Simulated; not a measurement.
## Bi2Se3 (Paraguanajuatite): given cell or relaxed cell?

Wanted: the change of the gap of Bi2Se3 (Paraguanajuatite) on relaxing cell and ions.

Method: PBE, HSE06 and G0W0, plane waves, PAW.

**What was measured.**

- Gap 220 ± 5 meV: direct gap from earlier experiment; luminescence, transmission and magneto-transport; 10 K; bulk crystal (quoted in “Interband absorption edge in topological insulators Bi2(Te1-xSex)3”, 2017, arxiv:1711.08177).

- Gap 0.215 ± 0.005 eV: optical energy gap (paper prints 0.215 +/- 5 meV, read as 0.215 eV +/- 5 meV); optical measurement; bulk crystal (n-type Bridgman-grown crystals) (“Hyperfine coupling and spin polarization in the bulk of the topological insulator Bi2Se3”, 2014, arxiv:1407.1040).

- Gap 0.35 eV: direct optical gap from Tauc plot; FTIR absorption; film on Al2O3 (001) (“Structural, Optical, Electrical, and Thermoelectric Properties of Bi2Se3 Films Deposited at a High Se/Bi Flow Rate”, 2023, pmc:10609111).

- Gap 0.47 eV: direct optical gap from (ahv)^2 versus hv plot; optical absorption; film (n-type MBE film on sapphire, about 1e17 cm-3 electrons) on Al2O3 (001) (“Epitaxial Growth of Bi2Se3 Infrared Transparent Conductive Film and Heterojunction Diode by Molecular Beam Epitaxy”, 2022, pmc:8822219).

### Step 1. Starting point

Symmetry: R-3m, No. 166, trigonal system. Conventional cell: a = 4.143 Å, b = 4.143 Å, c = 28.636 Å, α = 90.00°, β = 90.00°, γ = 120.00°. Nearest to Bi lie 6 Se at 2.85 to 3.07 Å. Nearest to Se lie 6 Bi at 3.07 Å. Se has 3 Bi at 2.85 Å nearest. Farther neighbours and most contacts between anions are not listed.

Structure file:

```cif
data_structure
_symmetry_space_group_name_H-M 'P 1'
_symmetry_Int_Tables_number 1
_cell_length_a 9.8405
_cell_length_b 9.8405
_cell_length_c 9.8405
_cell_angle_alpha 24.304
_cell_angle_beta 24.304
_cell_angle_gamma 24.304
_cell_volume 141.89
loop_
_atom_site_label
_atom_site_type_symbol
_atom_site_fract_x
_atom_site_fract_y
_atom_site_fract_z
_atom_site_occupancy
Bi1 Bi 0.40080 0.40080 0.40080 1
Bi2 Bi 0.59920 0.59920 0.59920 1
Se3 Se 0.00000 0.00000 0.00000 1
Se4 Se 0.21170 0.21170 0.21170 1
Se5 Se 0.78830 0.78830 0.78830 1
```

The cell and positions come from the Crystallography Open Database and are kept as given unless a step says otherwise. Spin-orbit coupling is left out unless a step names it. The default PAW set here is soft_2. Its files were made with PBE.

### Step 2. PBE bands at the given cell

Levels along a band path, at the cheap level, show where the edges lie and whether the meshes to come will hold them.

This step: DFT, PBE, plane waves, PAW.

File input.yaml:

```yaml
crystal:
  lattice:
    - [2.0715, 1.1959810826, 9.5453333333]
    - [-2.0715, 1.1959810826, 9.5453333333]
    - [0.0, -2.3919621653, 9.5453333333]
  atoms:
    - { symbol: Bi, position: [0.4008, 0.4008, 0.4008] }
    - { symbol: Bi, position: [0.5992, 0.5992, 0.5992] }
    - { symbol: Se, position: [0.0, 0.0, 0.0] }
    - { symbol: Se, position: [0.2117, 0.2117, 0.2117] }
    - { symbol: Se, position: [0.7883, 0.7883, 0.7883] }
kpoints:
  mp_grid: { grid: [6, 6, 6] }
  band_path:
    path:
      - [[0.0, 0.0, 0.0], [0.5, 0.5, 0.5], [0.82286747, 0.17713253, 0.5]]
      - [[0.5, -0.17713253, 0.17713253], [0.5, 0.0, 0.0], [0.0, 0.0, 0.0], [0.33856627, -0.33856627, 0.0]]
      - [[0.66143373, 0.0, 0.33856627], [0.5, 0.0, 0.5], [0.0, 0.0, 0.0]]
    npoints: 10
hamiltonian:
  xc: pbe
scf:
  occupations: { method: fermi_dirac, width: 0.02 }
  n_extra_bands: 5
output:
  eigenvalues: true
  forces: true
  stress: true
  write_density: true
  write_potential: true
  elf: true
  volumetric_format: npy
```

Launch:

```sh
$ dft run input.yaml --threads 3 --pin off --max-ram 92160MiB --backend cuda --events-out ev --progress --plain --runs-dir out --devices 1 --max-vram 13GiB
```

Numbers of over 12 decimals in the logs are rounded to 6 here.

The log of the run:

```text
basis.fft_grid_basis auto: the FFT boxes are laid along the combinations [[1, -1, 0], [0, 1, 0], [0, -1, 1]] of the cell's own vectors, 4.143, 9.840 and 4.143 Å long. The dense box has 30×72×30 points. Along the cell's own vectors, as sized, it would have 72×72×72, 5.76 times as many. Of the 12 symmetry operations that the crystal satisfies within crystal.symmetry.tolerance (time reversal apart; of a slab, those that [...]
scf.n_extra_bands = 5 over 39 filled bands (N_el = 78.0): the run solves 44 bands
GPUs: using 1 of 1 available (devices: 1).
Engine: dft, x86_64-unknown-linux-gnu
Pseudopotentials: kind: paw
Pseudopotential: Bi, paw, valence charge 15, recommended cutoff 420 eV (normal), Bi.paw
Pseudopotential: Se, paw, valence charge 16, recommended cutoff 420 eV (normal), Se.paw
Functional definition: PBE
  parameter kappa = 0.804
  parameter beta = 0.066725
  exchange = pbe_x(kappa = kappa, mu = beta*pi^2/3)
  correlation = pbe_c(beta = beta)
device memory: the entry about to start is reckoned to put 2.5 GiB on a device that reports 39.7 GiB free (of which the cap on the GPU budget leaves the run 13.0 GiB)
GPU FFT provider: cuFFT
GPU libraries: cuBLAS 13.8.2, cuFFT 12.4.0, cuSOLVER 12.3.4
Crystal: 5 atoms, lattice volume = 141.890 Å³
Basis set: ecut = 420 eV, 2743 PW (Γ), FFT grids on a1−a2, a2, −a2+a3, exchange–correlation on 60×144×60 points (8 copies of the dense FFT grid, shifted against one another)
Bands: 44, of which v1, the nominal top of the filled ones, is band 39 counted from 1 (38 counted from 0)
Symmetry: 12 space group operations
Space group: R-3m (ITA 166), of the structure as read, at distance tolerance 5.2e-5 Å
k-points: 32 of 216
Non-local potential: Bi, projectors of the file, l = 0: 2, l = 1: 2, l = 2: 2, l = 3: 2
Non-local potential: Se, projectors of the file, l = 0: 2, l = 1: 2, l = 2: 3, l = 3: 1
PAW form: soft (Blöchl's): semilocal exchange-correlation on the pseudo side does not see the compensation charge
PAW one-centre angular grid: Bi, 590 points (default); XC on 64 Gauss nodes
PAW one-centre angular grid: Se, 590 points (default); XC on 64 Gauss nodes
Initial density: superposition of atomic densities (neutral atoms: chi_scale 0, normalization atom), corrected by the library's trained network
Initial wavefunctions: pseudopotential atomic-orbital guess
GPU buffer pool allocated for 64800 grid points (all kernels)
GPU transforms: local potential and band sums: pruned to the plane-wave sphere, on 27×72×27
Functional: x = pbe(κ = 0.804, μ = 0.219515), c = pbe(β = 0.066725)
SCF iter   1: F=—  HF=-41202.214555 eV  |F-HF|=—  |Δ(HF+E_count)|=         —  Δρ=1.23e-3  dr2=3.97e-3  ethr=1.77e-3  ⟨swp⟩=8.2  Hψ=5775  notcnv=0
preconditioner: auto → Resta (q_TF=auto, 2.469 Å⁻¹)  ε∞=4.9  [insulator: Δε(μ)=0.207 eV  Ē_g=8.394 eV  σ=0.020 eV  W_gap=0.99  n_scr=36 (ndim 8)  ℏωp=16.5 eV  f_vac=0.033  D(μ)=0.01/eV (n_scr^D=0)  ε∞_Penn≈4.9]
SCF iter   2: F=—  HF=-41202.214233 eV  |F-HF|=—  |Δ(HF+E_count)|=   3.22e-4  Δρ=6.27e-4  dr2=5.69e-4  ethr=5.09e-6  ⟨swp⟩=2.2  Hψ=3064  notcnv=0
SCF iter   3: F=—  HF=-41202.214408 eV  |F-HF|=—  |Δ(HF+E_count)|=   1.75e-4  Δρ=3.02e-4  dr2=1.39e-4  ethr=7.30e-7  ⟨swp⟩=2.0  Hψ=1696  notcnv=0
SCF iter   4: F=—  HF=-41202.214531 eV  |F-HF|=—  |Δ(HF+E_count)|=   1.22e-4  Δρ=8.09e-5  dr2=1.44e-5  ethr=1.78e-7  ⟨swp⟩=2.1  Hψ=2332  notcnv=0
SCF iter   5: F=—  HF=-41202.214671 eV  |F-HF|=—  |Δ(HF+E_count)|=   1.40e-4  Δρ=3.03e-5  dr2=1.80e-6  ethr=1.85e-8  ⟨swp⟩=2.0  Hψ=2656  notcnv=0
SCF iter   6: F=—  HF=-41202.214672 eV  |F-HF|=—  |Δ(HF+E_count)|=   1.41e-6  Δρ=1.25e-5  dr2=4.00e-7  ethr=2.31e-9  ⟨swp⟩=2.0  Hψ=2657  notcnv=0
SCF iter   7: F=-41202.214673 eV  HF=-41202.214673 eV  |F-HF|=1.64e-9  |Δ(HF+E_count)|=   3.45e-7  Δρ=4.34e-6  dr2=3.71e-8  ethr=1.28e-10  ⟨swp⟩=10.1  Hψ=12879  notcnv=0
SCF 1 converged in 7 iterations: F = -41202.214673 eV  dr2 = 3.71e-8
[...]
device memory: the entry about to start is reckoned to put 2.4 GiB on a device that reports 40.7 GiB free (of which the cap on the GPU budget leaves the run 13.0 GiB)
NSCF: frozen V_eff on 73 k-points
SCF converged after 7 iterations
Free energy (F): -41202.214673 eV
Harris-Foulkes:  -41202.214673 eV  (|F-HF|=1.64e-9)
Internal energy: -41202.214663 eV  (E = F + TS)
E sigma→0 (E₀):  -41202.214668 eV
Entropy (-TS):   -0.000010 eV (-0.002 meV/atom)
Fermi energy:    9.187559 eV
--- Per-component energies (eV) ---
  E_band       = -1339.063194
  E_kinetic    = 957.905817
  E_local      = -10358.456144  (includes V_loc(G=0)·N_el)
  E_nonlocal   = -663.305048
  E_hartree    = 4612.156936
  E_xc         = -617.050118
  E_vxc        = -584.942235  (∫ρ·V_xc dr)
  E_paw        = -27059.086883  (= ΣΔE_a)
  E_vpaw       = 85.419945  (= ΣTr[D̂ρ^β])
  E_aug_tail   = -0.002644  (compensation charges beyond the density's cutoff)
  E_ewald      = -8074.376580
  E_smearing   = -0.000010  (= −TS)
  E_closure    = -0.000000  (closes the sum)
  Σ components = -41202.214673   (vs F -41202.214673, Δ=0.00e0)
--- Forces (eV/Å), atoms counted from 1 ---
  atom   1  Bi    -0.00000000     0.00000000    -0.18112154
  atom   2  Bi     0.00000000    -0.00000000     0.18112154
  atom   3  Se    -0.00000000    -0.00000000     0.00000000
  atom   4  Se     0.00000000     0.00000000    -0.17576207
  atom   5  Se     0.00000000    -0.00000000     0.17576207
  max |Σ_I F_I| component: 5.55e-17 eV/Å
--- Stress (GPa, compression-positive) ---
        2.508719       0.000000       0.000000
        0.000000       2.508719      -0.000000
        0.000000      -0.000000       2.556973
  P = ⅓ Tr σ = 2.5248 GPa (25.248 kbar)
--- Band table (eV; the first three rows and the last of 32) ---
  k-point 0: bands = [... 35 lower, 7.2058, 7.8639, 7.8639, 9.0773, 9.2978, 10.4746, 10.4746, 11.2059, ... 1 higher]
  k-point 1: bands = [... 35 lower, 7.7644, 7.7820, 7.9868, 8.3989, 10.4344, 10.8545, 11.1553, 11.2793, ... 1 higher]
  k-point 2: bands = [... 35 lower, 6.6721, 7.6133, 7.8444, 8.5138, 10.1080, 11.1525, 11.4323, 12.1230, ... 1 higher]
  k-point 31: bands = [... 35 lower, 7.5400, 7.6952, 7.6952, 8.6247, 9.7108, 10.7820, 10.7820, 11.1387, ... 1 higher]
```

The job ended after 18 s (1 × NVIDIA H100 80GB HBM3 (shared by 6 runs) with 3 threads of AMD EPYC 7R13 (Zen 3), shared host; peak memory 1 GiB; 18 s of CPU time).

The column dr2 measures how far the density is from self-consistency, as an energy; F and HF (Harris–Foulkes) agree once it is small.

Numbers from this step:

| Quantity | Value |
| --- | --- |
| pressure | 2.525 GPa |
| filled bands | 39 |
| gap | 0.2205 eV |
| valence top at | Γ |
| conduction bottom at | Γ |
| least direct gap | 0.2205 eV |

The gap is direct, at Γ.

### Step 3. Relaxing cell and ions

A relaxation at this level of theory: leftover forces would pass straight into the levels.

This step: DFT, PBE-D3(BJ), plane waves, PAW.

File input.yaml:

```yaml
crystal:
  lattice:
    - [2.0715, 1.1959810826, 9.5453333333]
    - [-2.0715, 1.1959810826, 9.5453333333]
    - [0.0, -2.3919621653, 9.5453333333]
  atoms:
    - { symbol: Bi, position: [0.4008, 0.4008, 0.4008] }
    - { symbol: Bi, position: [0.5992, 0.5992, 0.5992] }
    - { symbol: Se, position: [0.0, 0.0, 0.0] }
    - { symbol: Se, position: [0.2117, 0.2117, 0.2117] }
    - { symbol: Se, position: [0.7883, 0.7883, 0.7883] }
kpoints:
  mp_grid: { grid: [6, 6, 6] }
hamiltonian:
  xc: pbe
  dispersion: d3bj
scf:
  occupations: { method: fermi_dirac, width: 0.02 }
relax:
  f_tol: 0.01
  max_steps: 60
  cell: {}
output:
  write_density: true
  write_potential: true
  elf: true
  volumetric_format: npy
```

The log of the run:

```text
[...]
GPUs: using 1 of 1 available (devices: 1).
[...]
GPU FFT provider: cuFFT
GPU libraries: cuBLAS 13.8.2, cuFFT 12.4.0, cuSOLVER 12.3.4
Crystal: 5 atoms, lattice volume = 141.890 Å³
Basis set: ecut = 420 eV, 2743 PW (Γ), FFT grids on a1−a2, a2, −a2+a3, exchange–correlation on 60×144×60 points (8 copies of the dense FFT grid, shifted against one another)
Bands: 47, of which v1, the nominal top of the filled ones, is band 39 counted from 1 (38 counted from 0)
Symmetry: 12 space group operations
[...]
k-points: 32 of 216
[...]
GPU buffer pool allocated for 64800 grid points (all kernels)
[...]
SCF iter   1: F=—  HF=-41204.217101 eV  |F-HF|=—  |Δ(HF+E_count)|=         —  Δρ=1.24e-3  dr2=3.83e-3  ethr=1.77e-3  ⟨swp⟩=10.2  Hψ=6845  notcnv=0
[...]
SCF iter   7: F=-41204.217285 eV  HF=-41204.217285 eV  |F-HF|=1.51e-8  |Δ(HF+E_count)|=   4.02e-7  Δρ=4.37e-6  dr2=3.50e-8  ethr=1.28e-10  ⟨swp⟩=10.0  Hψ=13384  notcnv=0
SCF 1 converged in 7 iterations: F = -41204.217285 eV  dr2 = 3.50e-8
[...]
relax step   1: F+E_penalty+E_count = -41204.21728465 eV  Δ(F+E_penalty+E_count) = +0.000e0 eV  max|allowed force component| = 1.887e-1 eV/Å  Δτ_max = 0.0000 Å  P = +0.165 GPa  Ω = 141.890 Å³  (7 SCF iters, dr2 threshold 1.00e-7 eV, accepted)
[...]
relax step   2: F+E_penalty+E_count = -41204.21380368 eV  Δ(F+E_penalty+E_count) = +3.481e-3 eV  max|allowed force component| = 2.930e-1 eV/Å  Δτ_max = 0.0377 Å  P = -0.401 GPa  Ω = 141.400 Å³  energy of the carried Pulay correction = +6.965e-5 eV  (7 SCF iters, dr2 threshold 5.00e-7 eV, rejected (line search))
[...]
relax step   4: F+E_penalty+E_count = -41204.22321603 eV  Δ(F+E_penalty+E_count) = -7.637e-4 eV  max|allowed force component| = 2.695e-3 eV/Å  Δτ_max = 0.0167 Å  P = -0.008 GPa  Ω = 140.940 Å³  energy of the carried Pulay correction = +1.354e-4 eV  (6 SCF iters, dr2 threshold 5.35e-8 eV, accepted)
[...]
relax step   6: F+E_penalty+E_count = -41204.22318112 eV  Δ(F+E_penalty+E_count) = +1.510e-4 eV  max|allowed force component| = 4.054e-3 eV/Å  Δτ_max = 0.0000 Å  P = -0.001 GPa  Ω = 140.834 Å³  stress off target by 1.55e-2 GPa  SCF on the basis re-selected at this cell (its energy is not comparable with the rows above)  (6 SCF iters)
basis re-selected at this cell: Δ(F+E_penalty+E_count) = +1.510e-4 eV, ΔP = +0.000 GPa vs the last step (what re-selecting the basis moved, of the pressure what is left beyond the Pulay correction that the steps carried, after the strain that the cell walked since its last selection, with what the two solves' SCF thresholds leave and, on support functions, any second-order correction that the steps lacked; it is no m [...]
SCF converged after 6 iterations
Free energy (F): -41204.223181 eV
[...]
Internal energy: -41204.223149 eV  (E = F + TS)
E sigma→0 (E₀):  -41204.223165 eV
Entropy (-TS):   -0.000032 eV (-0.006 meV/atom)
Fermi energy:    9.325247 eV
[...]
--- Forces (eV/Å), atoms counted from 1 ---
  atom   1  Bi     0.00000000    -0.00000000     0.00405445
  atom   2  Bi    -0.00000000     0.00000000    -0.00405445
  atom   3  Se     0.00000000     0.00000000     0.00000000
  atom   4  Se     0.00000000    -0.00000000     0.00346437
  atom   5  Se    -0.00000000     0.00000000    -0.00346437
  max |Σ_I F_I| component: 8.67e-19 eV/Å
--- Stress (GPa, compression-positive) ---
        0.006847       0.000000      -0.000000
        0.000000       0.006847       0.000000
       -0.000000       0.000000      -0.015507
  P = ⅓ Tr σ = -0.0006 GPa (-0.006 kbar)
--- Band table (eV; the first three rows and the last of 32) ---
  k-point 0: bands = [... 35 lower, 7.3373, 7.9903, 7.9903, 9.2440, 9.4065, 10.5450, 10.5450, 11.3582, ... 4 higher]
  k-point 1: bands = [... 35 lower, 7.8493, 7.8677, 8.1080, 8.5225, 10.6008, 10.9553, 11.2556, 11.4065, ... 4 higher]
  k-point 2: bands = [... 35 lower, 6.7400, 7.7208, 7.9692, 8.6527, 10.2315, 11.1949, 11.5192, 12.2665, ... 4 higher]
  k-point 31: bands = [... 35 lower, 7.6693, 7.7626, 7.7626, 8.6964, 9.9320, 10.8915, 10.8915, 11.2447, ... 4 higher]
--- Relaxed structure (5 steps of the walk, 4 accepted, 1 SCFs on fresh bases) ---
  F+E_penalty+E_count = -41204.22318112 eV   max|allowed force component| = 4.054e-3 eV/Å   (the final SCF, on the basis selected at the relaxed cell)
  cell:  # Å, volume = 140.8335 Å³
    - [2.071119, 1.195761, 9.477754]
    - [-2.071119, 1.195761, 9.477754]
    - [0, -2.391522, 9.477754]
  atoms:
    - { symbol: Bi, position: [0.400861, 0.400861, 0.400861] }
    - { symbol: Bi, position: [0.599139, 0.599139, 0.599139] }
    - { symbol: Se, position: [0, 0, 0] }
    - { symbol: Se, position: [0.210376, 0.210376, 0.210376] }
    - { symbol: Se, position: [0.789624, 0.789624, 0.789624] }
```

The job ended after 26 s (1 × NVIDIA H100 80GB HBM3 (shared by 6 runs) with 3 threads; peak memory 1 GiB).

Step by step:

```tsv
step	energy less that of the first step (eV)	largest force component (eV/Å)	pressure (GPa)	volume (Å³)
1	0.0000	0.1887	0.17	141.89
2	0.0035	0.2930	-0.40	141.40
3	-0.0052	0.0293	-0.05	141.57
4	-0.0059	0.0027	-0.01	140.94
5	-0.0060	0.0041	0.00	140.83
6*	-0.0059	0.0041	0.00	140.83
```

Relaxation steps marked * repeat the geometry before them on a plane-wave basis chosen anew for their cell, so energy and pressure can jump there. Relaxation step 2 was tried and not accepted.

Forces are held to the 12 operations that the run works with; a distortion that breaks them can't arise in this run.

```tsv
conventional cell, symmetrised	before	after	change
a (Å)	4.143	4.142	-0.0 %
b (Å)	4.143	4.142	-0.0 %
c (Å)	28.636	28.433	-0.7 %
volume (Å³/atom)	28.38	28.17	-0.7 %
```

The atoms that moved most (Å, as changes of fractional coordinates times the final cell):

```tsv
atom	dx	dy	dz	length
Se4	0.000	0.000	-0.038	0.038
Se5	0.000	0.000	0.038	0.038
```

The relaxed structure:

```xyz
5
Lattice="2.0711 1.1958 9.4778 -2.0711 1.1958 9.4778 0.0000 -2.3915 9.4778" Properties=species:S:1:pos:R:3 pbc="T T T"
Bi    0.0000    0.0000   11.3978
Bi    0.0000    0.0000   17.0355
Se    0.0000    0.0000    0.0000
Se    0.0000    0.0000    5.9817
Se    0.0000    0.0000   22.4516
```

### Step 4. PBE at the relaxed cell

This step: DFT, PBE, plane waves, PAW.

File input.yaml:

```yaml
crystal:
  lattice:
    - [2.0711187312, 1.195760957, 9.4777535722]
    - [-2.0711187312, 1.195760957, 9.4777535722]
    - [0.0, -2.391521914, 9.4777535722]
  atoms:
    - { symbol: Bi, position: [0.4008608116, 0.4008608116, 0.4008608116] }
    - { symbol: Bi, position: [0.5991391884, 0.5991391884, 0.5991391884] }
    - { symbol: Se, position: [0.0, 0.0, 0.0] }
    - { symbol: Se, position: [0.2103755828, 0.2103755828, 0.2103755828] }
    - { symbol: Se, position: [0.7896244172, 0.7896244172, 0.7896244172] }
kpoints:
  mp_grid: { grid: [6, 6, 6] }
  band_path:
    path:
      - [[0.0, 0.0, 0.0], [0.5, 0.5, 0.5], [0.82286747, 0.17713253, 0.5]]
      - [[0.5, -0.17713253, 0.17713253], [0.5, 0.0, 0.0], [0.0, 0.0, 0.0], [0.33856627, -0.33856627, 0.0]]
      - [[0.66143373, 0.0, 0.33856627], [0.5, 0.0, 0.5], [0.0, 0.0, 0.0]]
    npoints: 10
hamiltonian:
  xc: pbe
scf:
  occupations: { method: fermi_dirac, width: 0.02 }
  n_extra_bands: 5
output:
  eigenvalues: true
  forces: true
  stress: true
```

The log of the run:

```text
[...]
GPUs: using 1 of 1 available (devices: 1).
[...]
GPU FFT provider: cuFFT
GPU libraries: cuBLAS 13.8.2, cuFFT 12.4.0, cuSOLVER 12.3.4
Crystal: 5 atoms, lattice volume = 140.834 Å³
Basis set: ecut = 420 eV, 2713 PW (Γ), FFT grids on a1−a3, a2−a3, a3, exchange–correlation on 60×60×144 points (8 copies of the dense FFT grid, shifted against one another)
[...]
k-point 0: bands = [... 35 lower, 7.3374, 7.9903, 7.9903, 9.2440, 9.4065, 10.5450, 10.5450, 11.3582, ... 1 higher]
  k-point 1: bands = [... 35 lower, 7.8493, 7.8677, 8.1080, 8.5225, 10.6008, 10.9553, 11.2556, 11.4065, ... 1 higher]
  k-point 2: bands = [... 35 lower, 6.7400, 7.7209, 7.9693, 8.6527, 10.2314, 11.1949, 11.5192, 12.2665, ... 1 higher]
  k-point 31: bands = [... 35 lower, 7.6693, 7.7626, 7.7626, 8.6964, 9.9320, 10.8915, 10.8915, 11.2447, ... 1 higher]
[key lines of the parts left out:]
SCF converged after 7 iterations
Free energy (F): -41202.204398 eV
Fermi energy:    9.325229 eV
P = ⅓ Tr σ = 2.3912 GPa (23.912 kbar)
```

The job ended after 12 s (1 × NVIDIA H100 80GB HBM3 (shared by 6 runs) with 3 threads; peak memory 0.94 GiB; 12 s of CPU time).

This step gave:

```yaml
pressure: 2.391 GPa
gap: 0.1625 eV
valence_top_at: Γ
conduction_bottom_at: Γ
least_direct_gap: 0.1625 eV
```

The gap is direct, at Γ.

[end of part 1 of 2]

[Paths, hosts, dates, memory and timing lines, banners, echoed tables and standing remarks are left out of the program output.]

[Logs are printed without paths, hosts, clocks, repeated set-up lines and the standing remarks that a program may print on its own settings, such as how far it seeks lower states.]

[Runs of the session that timed out or met a known fault of the program may be left out.]

[Cells called generated may have been cut or substituted from an entry of the Crystallography Open Database or the Materials Project.]

[Hosts, paths, dates, database ids (printed as entryN), source tags and the programs' standing remarks are cut or masked in the printed files.]
